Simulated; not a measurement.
# Heat capacity, zero-point energy and entropy of CeO₂ from moments of its phonon spectrum

Cerium dioxide stores and releases oxygen in catalysts, and the thermochemistry of that exchange needs the vibrational energy and entropy of the solid. A full phonon spectrum supplies both, but it is often handed on as a single Debye temperature. The question here is how much survives that compression in the fluorite phase: the heat capacity at 200 K, the zero-point energy and the entropy at 650 K. The first attempt at one of these quantities contains an error, which is found and corrected further on.

| quantity | symbol | value | unit | origin |
| --- | --- | --- | --- | --- |
| Debye temperature that reproduces the mean square frequency of the computed spectrum | $\Theta_2$ | 613.0 | K | computed [1] |
| geometric mean frequency of the spectrum | $\tilde\nu_{\log}$ | 259.8 | cm⁻¹ | computed [1] |
| temperature for the heat capacity | $T$ | 200 | K | chosen condition |
| temperature for the entropy | $T'$ | 650 | K | chosen condition |
| arithmetic mean frequency of the spectrum | $\langle\tilde\nu\rangle$ | 297.3 | cm⁻¹ | computed [1] |
| highest frequency of the spectrum | $\tilde\nu_{\max}$ | 581.5 | cm⁻¹ | computed [1] |

[1] Computed: unnamed code, DFT r2SCAN, scalar-relativistic, plane waves, PAW.

Constants: $R$ = 8.3145 J/(mol K); $k_B$ = 8.6173×10⁻⁵ eV/K; $hc/k_B$ = 1.4388 K per cm⁻¹.

The computed entries come from one phonon calculation at a fixed static volume.

The runs behind the computed values (settings):

| task | program | k mesh | q mesh or supercell | cutoff | occupations | volume an atom (Å³) | gap on the mesh (eV) |
| --- | --- | --- | --- | --- | --- | --- | --- |
| phonons by finite displacements | unnamed code | 6×6×6 | 6×6×6 | 500 eV | fixed | 13.397 | 2.32 |

## One parameter from the second moment

A harmonic mode of frequency $\omega$ contributes, with $x=\hbar\omega/k_BT$,

$$C=k_B\frac{x^2e^x}{(e^x-1)^2}=k_B\left(1-\frac{x^2}{12}+\frac{x^4}{240}-\dots\right).$$

Averaged over the spectrum, the first quantum correction to the Dulong–Petit value depends only on $\langle\omega^2\rangle$. This is the reason for choosing a model with the correct second moment.

The Debye approximation replaces the true spectrum by $g\propto\omega^2$ up to a cut-off $\omega_D=k_B\Theta/\hbar$. Then $\langle\omega^2\rangle=\tfrac35\omega_D^2$ and $\langle\omega\rangle=\tfrac34\omega_D$. Matching the second moment gives $\Theta=\Theta_2$. The Einstein approximation puts all modes at one frequency; with the same second moment, $\Theta_E=\sqrt{3/5}\,\Theta_2$.

## Heat capacity at 200 K

Summing the mode heat capacity over the Debye spectrum gives, for a mole of atoms,

$$C_D=\frac{9R\,I}{x_D^3},\qquad I=\int_0^{x_D}\frac{t^4e^t}{(e^t-1)^2}\,dt,$$

$$x_D=\frac{\Theta_2}{T}=\frac{613.0\ \text{K}}{200\ \text{K}}=3.065.$$

The integrand is evaluated at nine evenly spaced points.

Integrand t⁴eᵗ/(eᵗ − 1)² at 9 even points from 0 to the upper limit (arithmetic):

| t | integrand | Simpson weight |
| --- | --- | --- |
| 0 | 0 | 1 |
| 0.3831 | 0.1450 | 4 |
| 0.7662 | 0.5592 | 2 |
| 1.149 | 1.185 | 4 |
| 1.532 | 1.938 | 2 |
| 1.916 | 2.727 | 4 |
| 2.299 | 3.464 | 2 |
| 2.682 | 4.079 | 4 |
| 3.065 | 4.530 | 1 |

Simpson's rule multiplies each integrand by its weight, adds the products and multiplies the sum by a third of the step, $3.065/(8\times3)$. The result is $I=6.257$, so

$$C_D=\frac{9\times8.3145\times6.257}{3.065^3}=16.26\ \text{J/(mol K)}.$$

For the Einstein model,

$$x_E=\sqrt{0.6}\times3.065=2.374,\qquad e^{x_E}=10.74,$$

$$C_E=3R\frac{x_E^2e^{x_E}}{(e^{x_E}-1)^2}=\frac{3\times8.3145\times2.374^2\times10.74}{94.87}=15.91\ \text{J/(mol K)}.$$

## Zero-point energy

Each atom brings three modes, each with energy $\tfrac12\hbar\omega$ in its ground state. With the Debye mean frequency,

$$Z=\tfrac32\hbar\langle\omega\rangle=\tfrac98k_B\Theta_2,$$

$$Z=\tfrac98\times8.6173\times10^{-5}\ \text{eV/K}\times613.0\ \text{K}\times10^3\ \text{meV/eV}=59.43\ \text{meV}.$$

## Entropy at 650 K, first attempt

The entropy of a mode, expanded for small $x$, is

$$S=k_B\left(1-\ln x+\frac{x^2}{24}-\dots\right).$$

For the Debye shape, $\langle\ln\omega\rangle=\ln\omega_D-\tfrac13$. The leading terms for a mole of atoms are therefore $3R[\tfrac43+\ln(T'/\Theta)]$. With the Debye temperature already in hand,

$$S=3\times8.3145\times\left(\tfrac43+\ln\frac{650}{613.0}\right)=34.72\ \text{J/(mol K)}.$$

## A check on the logarithm

The $\tfrac43$ rests on a relation between the cut-off and the geometric mean frequency. Since the geometric mean of the computed spectrum is known, that relation can be tested. The Debye temperature it requires is

$$\Theta_0=e^{1/3}\frac{hc}{k_B}\tilde\nu_{\log}=e^{1/3}\times1.4388\times259.8=521.7\ \text{K}.$$

This is 91.3 K below the value just used, far too much for rounding.

The fault lies in carrying $\Theta_2$ into a formula governed by another moment. The second moment emphasizes stiff modes; the logarithm gives soft modes more influence. The two Debye temperatures must agree for a Debye spectrum, but need not do so for any other.

The repair is to average the mode entropy without assuming a shape for the logarithmic term:

$$S=3R\left[1+\ln\frac{k_BT'}{\hbar\omega_{\log}}+\frac{\langle x^2\rangle}{24}\right],\qquad \langle x^2\rangle=0.6\left(\frac{\Theta_2}{T'}\right)^2.$$

Here $\Theta_2$ is in its proper place, since it was defined by the second moment. The correction term is $0.6\times(613.0/650)^2/24=0.02223$, and

$$S=3\times8.3145\times\left[1+\ln\frac{650}{1.4388\times259.8}+0.02223\right]=39.30\ \text{J/(mol K)}.$$

Most of the change comes from the logarithm; the quadratic term, which the first attempt had dropped, adds only about half a joule per mole and kelvin.

## The shape of the spectrum

The cut-off belonging to $\Theta_2$ is

$$\tilde\nu_D=\frac{613.0\ \text{K}}{1.4388\ \text{K per cm}^{-1}}=426.0\ \text{cm}^{-1}.$$

The computed spectrum reaches 581.5 cm⁻¹. Its mean frequency is $297.3/426.0=0.698$ of the Debye cut-off, where the Debye shape has 0.75.

| quantity | this estimate | held against | unit | estimate less reference |
| --- | --- | --- | --- | --- |
| Debye heat capacity at 200 K, against the sum over the full harmonic spectrum | 16.26 | 17.07 (a) | J/(mol K) | −0.81 (−4.7 %) |
| Einstein heat capacity at 200 K, against the sum over the full harmonic spectrum | 15.91 | 17.07 (a) | J/(mol K) | −1.2 (−6.8 %) |
| zero-point energy an atom, against the sum over the full harmonic spectrum | 59.43 | 55.30 (a) | meV | +4.1 (+7.5 %) |
| entropy at 650 K, against the sum over the full harmonic spectrum | 39.30 | 39.29 (a) | J/(mol K) | +0.010 (+0.0 %) |

(a) Full calculation, as in [1].

The references are sums over the same computed spectrum from which the moments were taken, so the comparison tests the compression into moments and not the density functional.

The zero-point miss is fully accounted for by the mean frequency: 0.75 exceeds 0.698 by the same 7.5 %. The underlying cause is the breadth of the spectrum. At fixed $\langle\omega^2\rangle$, spreading the values of $\omega^2$ lowers the mean of their square roots.

Breadth acts on the heat capacity in the opposite direction. The mode heat capacity can be written as

$$\frac{C}{k_B}=\prod_{n=1}^{\infty}\left(1+\frac{x^2}{4\pi^2n^2}\right)^{-2}.$$

Every factor is positive, decreasing and convex in $x^2$, and so is the product. Its average therefore cannot lie below its value at the average $x^2$. This shows that the Einstein result is a lower bound for any spectrum with this second moment. The Debye model has some spread and comes closer, but still falls short. In the full calculation the average frequencies of the branches run from roughly 110 to 550 cm⁻¹, a wider spread than the Debye shape has, and this extra breadth accounts for nearly all of the remaining deficit. Heavy cerium and light oxygen make such a wide spectrum natural.

The entropy agrees to one unit in the last printed digit. This close hit tests only the truncation of the series, because the geometric mean and second moment already contain nearly the whole answer.

One Debye temperature fitted to the second moment thus serves CeO₂ to about 5 % for the heat capacity at 200 K and 7.5 % for the zero-point energy. The entropy needs the geometric mean as a second parameter.

## Range of validity

**Heat capacity.** The second-moment models improve as temperature rises; by the expansion above, their leading error eventually falls as $T^{-4}$. On cooling, the detailed spectrum takes over. At a few per cent of the Debye temperature only long acoustic waves remain, and a Debye temperature from the sound velocities is the proper one. The Einstein model then fails altogether, since its heat capacity vanishes exponentially.

**Entropy.** Apart from its logarithm, the mode entropy has its nearest singularities at $x=\pm2\pi i$, so the series converges only while the highest mode has $x<2\pi$, here above roughly 130 K. Three terms need a temperature comfortably above that limit.

**Zero-point energy.** The expression has no temperature limit, but its accuracy depends on the ratio of mean to root-mean-square frequency. The arithmetic mean frequency removes the shape error.

**Real samples.** All these formulas assume harmonic vibrations at fixed volume. On strong heating, thermal expansion and anharmonicity enter, and a measured $C_P$ includes both. In reduced or doped ceria, defects alter the spectrum and add configurational entropy; electrons localized on cerium can add an electronic part. In very small crystals, surface modes require a spectrum of their own.

Wall times in the study that this comes from, which may hold more runs than are used here (r2SCAN, CeO2, cutoff 500 eV), all on 1 × NVIDIA GB200 with 18 threads of Arm Neoverse V2, shared host:

| run | atoms | k-mesh | q-mesh | third-order supercell | dense mesh | wall time |
| --- | --- | --- | --- | --- | --- | --- |
| cell relaxation | 3 | 10×10×10 | – | – | – | 6.3 s |
| cell relaxation | 3 | 12×12×12 | – | – | – | 2.3 s |
| finite-displacement phonons and thermal conductivity | 3 in the unit cell | 6×6×6 | 6×6×6 | 3×3×3 | 19×19×19 | 6.5 min |

[Starting structures of one or more of these runs were taken from the Crystallography Open Database.]
